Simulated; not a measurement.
## MnGa2S4: which magnetic order is lowest

Does MnGa2S4 prefer parallel or opposed moments?

Calculated with an electronic-structure code; PBEsol with U = 4 eV on Mn d; plane-wave spin-polarised DFT, collinear, default PAW files, self-consistent single point.

Report form: the programs' logs are mostly left out.

In doubt: couplings from runs with rigid moments are approximate, which bears on exchange couplings and what follows from them.

## 1. The structure

The structure is tetragonal, space group I-4 (No. 82). The conventional cell has a = 5.453 Å, b = 5.453 Å, c = 10.287 Å, α = 90.00°, β = 90.00°, γ = 90.00°. Nearest to Mn lie 4 S at 2.42 Å. Nearest to Ga lie 4 S at 2.29 Å. Nearest to Ga lie 4 S at 2.28 Å. S has 2 Ga at 2.28 to 2.29 Å and 1 Mn at 2.42 Å nearest. Farther neighbours and most contacts between anions are not listed.

Coordinates:

```cif
data_structure
_symmetry_space_group_name_H-M 'I-4'
_symmetry_Int_Tables_number 82
_cell_length_a 5.4527
_cell_length_b 5.4527
_cell_length_c 10.2873
_cell_angle_alpha 90.000
_cell_angle_beta 90.000
_cell_angle_gamma 90.000
_cell_volume 305.86
loop_
_atom_site_label
_atom_site_type_symbol
_atom_site_symmetry_multiplicity
_atom_site_Wyckoff_symbol
_atom_site_fract_x
_atom_site_fract_y
_atom_site_fract_z
_atom_site_occupancy
Mn1 Mn 2 d 0.50000 0.00000 0.25000 1
Ga1 Ga 2 c 0.00000 0.50000 0.25000 1
Ga2 Ga 2 b 0.50000 0.50000 0.00000 1
S1 S 8 g 0.76023 0.26028 0.11895 1
```

## 2. Order 1, typed as ferro +

The first start has every moment pointing the same way.

input.yaml

```yaml
crystal:
  lattice:
    - [-2.7263527453, 2.7263527453, 5.143627892]
    - [2.7263527453, -2.7263527453, 5.143627892]
    - [2.7263527453, 2.7263527453, -5.143627892]
  atoms:
    - { symbol: Mn, position: [0.25, 0.75, 0.5], spin: 4.5 }
    - { symbol: Ga, position: [0.75, 0.25, 0.5] }
    - { symbol: Ga, position: [0.5, 0.5, 0.0] }
    - { symbol: S, position: [0.37923259, 0.87918127, 0.02051129] }
    - { symbol: S, position: [0.12081873, 0.14133002, 0.50005132] }
    - { symbol: S, position: [0.6412787, 0.62076741, 0.49994868] }
    - { symbol: S, position: [0.85866998, 0.3587213, 0.97948871] }
magnetization:
  spin_polarized: true
kpoints:
  mp_grid: { grid: [8, 8, 8] }
hamiltonian:
  xc: pbesol
  hubbard:
    sites: [{ species: Mn, l: d, u_eff: 4.0 }]
    projectors: ortho-atomic
scf:
  occupations: { method: fermi_dirac, width: 0.05 }
checkpoint:
  write: ground.run
  compress: false
  write_wavefunctions: false
  write_every: 100000
```

The run is started by

```sh
$ dft run input.yaml --threads 4 --pin off --max-ram 8192MiB --backend cpu --events-out ev --progress --plain --runs-dir out
```

It took 38 s on 4 threads of Arm Neoverse V1, shared host; peak memory 1.1 GiB; 2.3 min of CPU time.

Site moment by atom:

| atom | site moment (μB) |
| --- | --- |
| Mn1 | 4.28 |
| Ga2 | 0.01 |
| Ga3 | 0.01 |
| S4 | 0.01 |
| S5 | 0.01 |
| S6 | 0.01 |
| S7 | 0.01 |

The run ends ferromagnetic, with moments up to 4.28 μB.

## 3. Run 2 (antiferro q=(0,0,1/2) +−)

Wavevectors q are in fractions of the reciprocal vectors of the first cell as typed.

Now an order with opposed moments, at the same cutoff and smearing.

The shells start from the occupation matrices of the lowest run so far, in the hope that the orders share one orbital state.

The cell is doubled to 14 atoms to hold this order.

input.yaml

```yaml
crystal:
  lattice:
    - [-2.7263527453, 2.7263527453, 5.143627892]
    - [2.7263527453, -2.7263527453, 5.143627892]
    - [5.4527054906, 5.4527054906, -10.287255784]
  atoms:
    - { symbol: Mn, position: [0.25, 0.75, 0.25], spin: 4.5 }
    - { symbol: Mn, position: [0.25, 0.75, 0.75], spin: -4.5 }
    - { symbol: Ga, position: [0.75, 0.25, 0.25] }
    - { symbol: Ga, position: [0.75, 0.25, 0.75] }
    - { symbol: Ga, position: [0.5, 0.5, 0.0] }
    - { symbol: Ga, position: [0.5, 0.5, 0.5] }
    - { symbol: S, position: [0.37923259, 0.87918127, 0.010255645] }
    - { symbol: S, position: [0.37923259, 0.87918127, 0.510255645] }
    - { symbol: S, position: [0.12081873, 0.14133002, 0.25002566] }
    - { symbol: S, position: [0.12081873, 0.14133002, 0.75002566] }
    - { symbol: S, position: [0.6412787, 0.62076741, 0.24997434] }
    - { symbol: S, position: [0.6412787, 0.62076741, 0.74997434] }
    - { symbol: S, position: [0.85866998, 0.3587213, 0.489744355] }
    - { symbol: S, position: [0.85866998, 0.3587213, 0.989744355] }
magnetization:
  spin_polarized: true
kpoints:
  mp_grid: { grid: [8, 8, 4] }
hamiltonian:
  xc: pbesol
  hubbard:
    occupation_matrices:
      a0_more:
        matrix:
          - [0.9938, 0.0, 0.0, 0.0, 0.0]
          - [0.0, 0.9898, 0.0, 0.0, 0.0]
          - [0.0, 0.0, 0.9898, 0.0, 0.0]
          - [0.0, 0.0, 0.0, 0.9953, -0.0014]
          - [0.0, 0.0, 0.0, -0.0014, 0.9891]
      a0_less:
        matrix:
          - [0.0234, 0.0, 0.0, 0.0, 0.0]
          - [0.0, 0.0832, 0.0, 0.0, 0.0]
          - [0.0, 0.0, 0.0832, 0.0, 0.0]
          - [0.0, 0.0, 0.0, 0.0349, -0.0131]
          - [0.0, 0.0, 0.0, -0.0131, 0.0989]
    sites:
      - { site: 0, l: d, u_eff: 4.0, starting_ns: [{ spin: up, occupation_matrix: a0_more }, { spin: down, occupation_matrix: a0_less }] }
      - { site: 1, l: d, u_eff: 4.0, starting_ns: [{ spin: up, occupation_matrix: a0_less }, { spin: down, occupation_matrix: a0_more }] }
    projectors: ortho-atomic
scf:
  occupations: { method: fermi_dirac, width: 0.05 }
  lower_state_search: "off"
checkpoint:
  write: ground.run
  compress: false
  write_wavefunctions: false
  write_every: 100000
```

Elapsed: 79 s, on 4 threads; peak memory 3 GiB.

Site moment by atom:

```csv
atom,site moment (μB)
Mn1,4.28
Mn2,-4.28
Ga3,0.00
Ga4,0.00
Ga5,0.00
Ga6,0.00
S7,-0.01
S8,0.01
S9,0.00
S10,0.00
S11,0.00
S12,0.00
S13,-0.01
S14,0.01
```

The run ends antiferromagnetic, with moments up to 4.28 μB, 0.356 meV an atom below the first run in free energy.

## 4. Order 3, typed as antiferro q=(1/2,1/2,1/2) +−

The density is converged from the given moments; the state reached depends on that start.

The shells start from the occupation matrices of the lowest run so far, in the hope that the orders share one orbital state.

The cell is doubled to 14 atoms to hold this order.

This run holds the same structure in another cell (a 6.428 → 12.857 Å, b 6.428 → 10.287 Å, c 12.857 → 5.453 Å, α 129.8 → 90.0°, β 129.8 → 64.9°, γ 73.7 → 36.9°).

input.yaml

```yaml
crystal:
  lattice:
    - [-5.4527054906, 5.4527054906, 10.287255784]
    - [0.0, 0.0, 10.287255784]
    - [0.0, 5.4527054906, 0.0]
  atoms:
    - { symbol: Mn, position: [0.5, 0.75, 0.5], spin: 4.5 }
    - { symbol: Mn, position: [0.0, 0.75, 0.5], spin: -4.5 }
    - { symbol: Ga, position: [0.0, 0.25, 0.5] }
    - { symbol: Ga, position: [0.5, 0.25, 0.5] }
    - { symbol: Ga, position: [0.0, 0.5, 0.0] }
    - { symbol: Ga, position: [0.5, 0.5, 0.0] }
    - { symbol: S, position: [0.739770015, 0.87918127, 0.02051129] }
    - { symbol: S, position: [0.239770015, 0.87918127, 0.02051129] }
    - { symbol: S, position: [0.739718695, 0.14133002, 0.50005132] }
    - { symbol: S, position: [0.239718695, 0.14133002, 0.50005132] }
    - { symbol: S, position: [0.760281305, 0.62076741, 0.49994868] }
    - { symbol: S, position: [0.260281305, 0.62076741, 0.49994868] }
    - { symbol: S, position: [0.760229985, 0.3587213, 0.97948871] }
    - { symbol: S, position: [0.260229985, 0.3587213, 0.97948871] }
magnetization:
  spin_polarized: true
kpoints:
  mp_grid: { grid: [4, 8, 8] }
hamiltonian:
  xc: pbesol
  hubbard:
    occupation_matrices:
      a0_more:
        matrix:
          - [0.9937, 0.0, 0.0, 0.0, 0.0]
          - [0.0, 0.9897, 0.0, 0.0, 0.0]
          - [0.0, 0.0, 0.9897, 0.0, 0.0]
          - [0.0, 0.0, 0.0, 0.9953, -0.0014]
          - [0.0, 0.0, 0.0, -0.0014, 0.9891]
      a0_less:
        matrix:
          - [0.0237, 0.0, 0.0, 0.0, 0.0]
          - [0.0, 0.0833, -0.0001, 0.0, 0.0]
          - [0.0, -0.0001, 0.0833, 0.0, 0.0]
          - [0.0, 0.0, 0.0, 0.0351, -0.013]
          - [0.0, 0.0, 0.0, -0.013, 0.0989]
    sites:
      - { site: 0, l: d, u_eff: 4.0, starting_ns: [{ spin: up, occupation_matrix: a0_more }, { spin: down, occupation_matrix: a0_less }] }
      - { site: 1, l: d, u_eff: 4.0, starting_ns: [{ spin: up, occupation_matrix: a0_less }, { spin: down, occupation_matrix: a0_more }] }
    projectors: ortho-atomic
scf:
  occupations: { method: fermi_dirac, width: 0.05 }
  lower_state_search: "off"
checkpoint:
  write: ground.run
  compress: false
  write_wavefunctions: false
  write_every: 100000
```

It took 83 s on 4 threads; peak memory 3.1 GiB; 5.5 min of CPU time.

Site moment by atom:

| atom | site moment (μB) |
| --- | --- |
| Mn1 | 4.28 |
| Mn2 | -4.28 |
| Ga3 | 0.01 |
| Ga4 | -0.01 |
| Ga5 | 0.00 |
| Ga6 | 0.00 |
| S7 | 0.00 |
| S8 | 0.00 |
| S9 | 0.00 |
| S10 | 0.00 |
| S11 | 0.00 |
| S12 | 0.00 |
| S13 | 0.00 |
| S14 | 0.00 |

The run ends antiferromagnetic, with moments up to 4.28 μB, 0.324 meV an atom below the first run in free energy.

## 5. Run 4 (antiferro q=(0,1/2,0) +−)

To compare like with like, the orbital state of the lowest run so far is carried over.

This order needs a doubled cell of 14 atoms.

This run holds the same structure in another cell (a 12.857 → 6.428 Å, b 10.287 → 12.857 Å, c 5.453 → 6.428 Å, α 90.0 → 129.8°, β 64.9 → 129.8°, γ 36.9 → 73.7°).

input.yaml, the sections that differ from step 4:

```yaml
crystal:
  lattice:
    - [-2.7263527453, 2.7263527453, 5.143627892]
    - [5.4527054906, -5.4527054906, 10.287255784]
    - [2.7263527453, 2.7263527453, -5.143627892]
  atoms:
    - { symbol: Mn, position: [0.25, 0.375, 0.5], spin: 4.5 }
    - { symbol: Mn, position: [0.25, 0.875, 0.5], spin: -4.5 }
    - { symbol: Ga, position: [0.75, 0.125, 0.5] }
    - { symbol: Ga, position: [0.75, 0.625, 0.5] }
    - { symbol: Ga, position: [0.5, 0.25, 0.0] }
    - { symbol: Ga, position: [0.5, 0.75, 0.0] }
    - { symbol: S, position: [0.37923259, 0.439590635, 0.02051129] }
    - { symbol: S, position: [0.37923259, 0.939590635, 0.02051129] }
    - { symbol: S, position: [0.12081873, 0.07066501, 0.50005132] }
    - { symbol: S, position: [0.12081873, 0.57066501, 0.50005132] }
    - { symbol: S, position: [0.6412787, 0.310383705, 0.49994868] }
    - { symbol: S, position: [0.6412787, 0.810383705, 0.49994868] }
    - { symbol: S, position: [0.85866998, 0.17936065, 0.97948871] }
    - { symbol: S, position: [0.85866998, 0.67936065, 0.97948871] }
kpoints:
  mp_grid: { grid: [8, 4, 8] }
# magnetization, hamiltonian, scf, checkpoint: as in step 4
```

Run time: 2.3 min. Hardware: 4 threads; peak memory 4.5 GiB; 9.1 min of CPU time.

The run ends antiferromagnetic, with moments up to 4.28 μB, 0.547 meV an atom below the first run in free energy.

## 6. Start 5: antiferro q=(0,0,1/2) +−

The same order again, its shells started from the orbital state of the lowest run.

input.yaml

```yaml
crystal:
  lattice:
    - [-2.7263527453, 2.7263527453, 5.143627892]
    - [2.7263527453, -2.7263527453, 5.143627892]
    - [5.4527054906, 5.4527054906, -10.287255784]
  atoms:
    - { symbol: Mn, position: [0.25, 0.75, 0.25], spin: 4.5 }
    - { symbol: Mn, position: [0.25, 0.75, 0.75], spin: -4.5 }
    - { symbol: Ga, position: [0.75, 0.25, 0.25] }
    - { symbol: Ga, position: [0.75, 0.25, 0.75] }
    - { symbol: Ga, position: [0.5, 0.5, 0.0] }
    - { symbol: Ga, position: [0.5, 0.5, 0.5] }
    - { symbol: S, position: [0.37923259, 0.87918127, 0.010255645] }
    - { symbol: S, position: [0.37923259, 0.87918127, 0.510255645] }
    - { symbol: S, position: [0.12081873, 0.14133002, 0.25002566] }
    - { symbol: S, position: [0.12081873, 0.14133002, 0.75002566] }
    - { symbol: S, position: [0.6412787, 0.62076741, 0.24997434] }
    - { symbol: S, position: [0.6412787, 0.62076741, 0.74997434] }
    - { symbol: S, position: [0.85866998, 0.3587213, 0.489744355] }
    - { symbol: S, position: [0.85866998, 0.3587213, 0.989744355] }
magnetization:
  spin_polarized: true
kpoints:
  mp_grid: { grid: [8, 8, 4] }
hamiltonian:
  xc: pbesol
  hubbard:
    occupation_matrices:
      a0_more:
        matrix:
          - [0.9937, 0.0, 0.0, 0.0, 0.0]
          - [0.0, 0.9897, 0.0, 0.0, 0.0]
          - [0.0, 0.0, 0.9896, 0.0, 0.0]
          - [0.0, 0.0, 0.0, 0.9953, -0.0014]
          - [0.0, 0.0, 0.0, -0.0014, 0.989]
      a0_less:
        matrix:
          - [0.0239, 0.0, 0.0, 0.0, 0.0]
          - [0.0, 0.0839, 0.0, -0.0001, -0.0001]
          - [0.0, 0.0, 0.0839, 0.0, 0.0001]
          - [0.0, -0.0001, 0.0, 0.0351, -0.013]
          - [0.0, -0.0001, 0.0001, -0.013, 0.0987]
    sites:
      - { site: 0, l: d, u_eff: 4.0, starting_ns: [{ spin: up, occupation_matrix: a0_more }, { spin: down, occupation_matrix: a0_less }] }
      - { site: 1, l: d, u_eff: 4.0, starting_ns: [{ spin: up, occupation_matrix: a0_less }, { spin: down, occupation_matrix: a0_more }] }
    projectors: ortho-atomic
scf:
  occupations: { method: fermi_dirac, width: 0.05 }
  lower_state_search: "off"
checkpoint:
  write: ground.run
  compress: false
  write_wavefunctions: false
  write_every: 100000
```

Run time: 2.4 min. Hardware: 4 threads; peak memory 4.5 GiB; 9.4 min of CPU time.

The run ends antiferromagnetic, with moments up to 4.28 μB, 0.356 meV an atom below the first run in free energy.

It ends on the same state as the earlier run of this order.

## 7. Order 6, typed as antiferro q=(1/2,1/2,1/2) +−

An open shell under U can end in several orbital states, so this order is run again from the occupation matrices of the lowest run so far.

input.yaml, the sections that differ from step 6:

```yaml
crystal:
  lattice:
    - [-5.4527054906, 5.4527054906, 10.287255784]
    - [0.0, 0.0, 10.287255784]
    - [0.0, 5.4527054906, 0.0]
  atoms:
    - { symbol: Mn, position: [0.5, 0.75, 0.5], spin: 4.5 }
    - { symbol: Mn, position: [0.0, 0.75, 0.5], spin: -4.5 }
    - { symbol: Ga, position: [0.0, 0.25, 0.5] }
    - { symbol: Ga, position: [0.5, 0.25, 0.5] }
    - { symbol: Ga, position: [0.0, 0.5, 0.0] }
    - { symbol: Ga, position: [0.5, 0.5, 0.0] }
    - { symbol: S, position: [0.739770015, 0.87918127, 0.02051129] }
    - { symbol: S, position: [0.239770015, 0.87918127, 0.02051129] }
    - { symbol: S, position: [0.739718695, 0.14133002, 0.50005132] }
    - { symbol: S, position: [0.239718695, 0.14133002, 0.50005132] }
    - { symbol: S, position: [0.760281305, 0.62076741, 0.49994868] }
    - { symbol: S, position: [0.260281305, 0.62076741, 0.49994868] }
    - { symbol: S, position: [0.760229985, 0.3587213, 0.97948871] }
    - { symbol: S, position: [0.260229985, 0.3587213, 0.97948871] }
kpoints:
  mp_grid: { grid: [4, 8, 8] }
# magnetization, hamiltonian, scf, checkpoint: as in step 6
```

Run time: 2.3 min. Hardware: 4 threads; peak memory 4.4 GiB.

The run ends antiferromagnetic, with moments up to 4.28 μB, 0.324 meV an atom below the first run in free energy.

It ends on the same state as the earlier run of this order.

## 8. Start 7: ferro +

An open shell under U can end in several orbital states, so this order is run again from the occupation matrices of the lowest run so far.

input.yaml

```yaml
crystal:
  lattice:
    - [-2.7263527453, 2.7263527453, 5.143627892]
    - [2.7263527453, -2.7263527453, 5.143627892]
    - [2.7263527453, 2.7263527453, -5.143627892]
  atoms:
    - { symbol: Mn, position: [0.25, 0.75, 0.5], spin: 4.5 }
    - { symbol: Ga, position: [0.75, 0.25, 0.5] }
    - { symbol: Ga, position: [0.5, 0.5, 0.0] }
    - { symbol: S, position: [0.37923259, 0.87918127, 0.02051129] }
    - { symbol: S, position: [0.12081873, 0.14133002, 0.50005132] }
    - { symbol: S, position: [0.6412787, 0.62076741, 0.49994868] }
    - { symbol: S, position: [0.85866998, 0.3587213, 0.97948871] }
magnetization:
  spin_polarized: true
kpoints:
  mp_grid: { grid: [8, 8, 8] }
hamiltonian:
  xc: pbesol
  hubbard:
    occupation_matrices:
      a0_more:
        matrix:
          - [0.9937, 0.0, 0.0, 0.0, 0.0]
          - [0.0, 0.9897, 0.0, 0.0, 0.0]
          - [0.0, 0.0, 0.9896, 0.0, 0.0]
          - [0.0, 0.0, 0.0, 0.9953, -0.0014]
          - [0.0, 0.0, 0.0, -0.0014, 0.989]
      a0_less:
        matrix:
          - [0.0239, 0.0, 0.0, 0.0, 0.0]
          - [0.0, 0.0839, 0.0, -0.0001, -0.0001]
          - [0.0, 0.0, 0.0839, 0.0, 0.0001]
          - [0.0, -0.0001, 0.0, 0.0351, -0.013]
          - [0.0, -0.0001, 0.0001, -0.013, 0.0987]
    sites:
      - { site: 0, l: d, u_eff: 4.0, starting_ns: [{ spin: up, occupation_matrix: a0_more }, { spin: down, occupation_matrix: a0_less }] }
    projectors: ortho-atomic
scf:
  occupations: { method: fermi_dirac, width: 0.05 }
  lower_state_search: "off"
checkpoint:
  write: ground.run
  compress: false
  write_wavefunctions: false
  write_every: 100000
```

It took 2.1 min on 4 threads; peak memory 2.7 GiB.

The run ends ferromagnetic, with moments up to 4.28 μB.

It ends on the same state as the earlier run of this order.

## 9. Energies of the orders

Lowest of the starts tried; no proof of the ground state. Ranking, by row:

```
                 typed order        final state  order kept  energy over the lowest (meV an atom)  energy (meV a magnetic atom)  largest moment (μB)  net moment (μB a cell)  atoms
    antiferro q=(0,1/2,0) +-  antiferromagnetic         yes                                     0                             0                4.277                       0     14
    antiferro q=(0,0,1/2) +-  antiferromagnetic         yes                                 0.191                         1.338                4.279                       0     14
antiferro q=(1/2,1/2,1/2) +-  antiferromagnetic         yes                                 0.223                          1.56                4.279                       0     14
                     ferro +      ferromagnetic         yes                                 0.547                         3.831                 4.28                       5      7
```

## 10. Against a Heisenberg model

Couplings from a run on the lowest state (rigid moments), the nearest shells, then any above a tenth of the largest J:

```csv
pair,distance (Å),mean J (meV),range within the shell (meV)
Mn–Mn,5.45,-0.199,0
Mn–Mn,6.43,-0.153,0
Mn–Mn,7.71,-0.301,0
Mn–Mn,10.04,-0.0268,0.020
Mn–Mn,10.29,1.5e-4,0
```

With E = −Σ J e·e over ordered pairs, summed pair by pair out to 10.91 Å, the orders cost (meV a magnetic atom):

| typed order | self-consistent | from the couplings |
| --- | --- | --- |
| antiferro q=(0,1/2,0) +- | 0.0 | 0.0 |
| antiferro q=(0,0,1/2) +- | 1.3 | 1.6 |
| antiferro q=(1/2,1/2,1/2) +- | 1.6 | 1.6 |
| ferro + | 3.8 | 4.9 |

## 11. Summary of results

- lowest state found: antiferromagnetic (typed antiferro q=(0,1/2,0) +−)
- largest site moment in that state: 4.28 μB
- net moment a cell in that state: 0 μB
- next state: antiferromagnetic, 1.34 meV a magnetic atom higher

**Reading.** Of the runs that finished, the antiferromagnetic state from the start «antiferro q=(0,1/2,0) +−» lies lowest, with moments up to 4.28 μB, 1.3 meV a magnetic atom below the next, another antiferromagnetic state. The two lowest states lie so close that the mesh, the functional or spin–orbit coupling could swap them. The moments on Mn change by no more than 1 % between the orders, so they keep their size. The couplings rank the orders otherwise than the self-consistent runs; why was not tested.

To bear in mind: Only 4 distinct end states were reached, which is no proof of the ground state: further patterns and wavevectors are not in the ranking. The cell is a computed entry of a database, at its computed volume; whether it is the phase that this substance takes at low temperature was not checked, so the results belong to this structure alone. The program's own search for lower states was off in the run that this rests on.

[Logs and program files are shortened in this print: banners, set-up blocks, solver, clock and traceback lines can be left out without a mark of their own.]

[Logs are printed without paths, hosts, clocks, repeated set-up lines and the standing remarks that a program may print on its own settings, such as how far it seeks lower states.]

[Hosts, paths, dates, database ids (printed as entryN), source tags and the programs' standing remarks are cut or masked in the printed files.]

[Where a cell is said to come from a database of computed structures, the database is the Materials Project.]
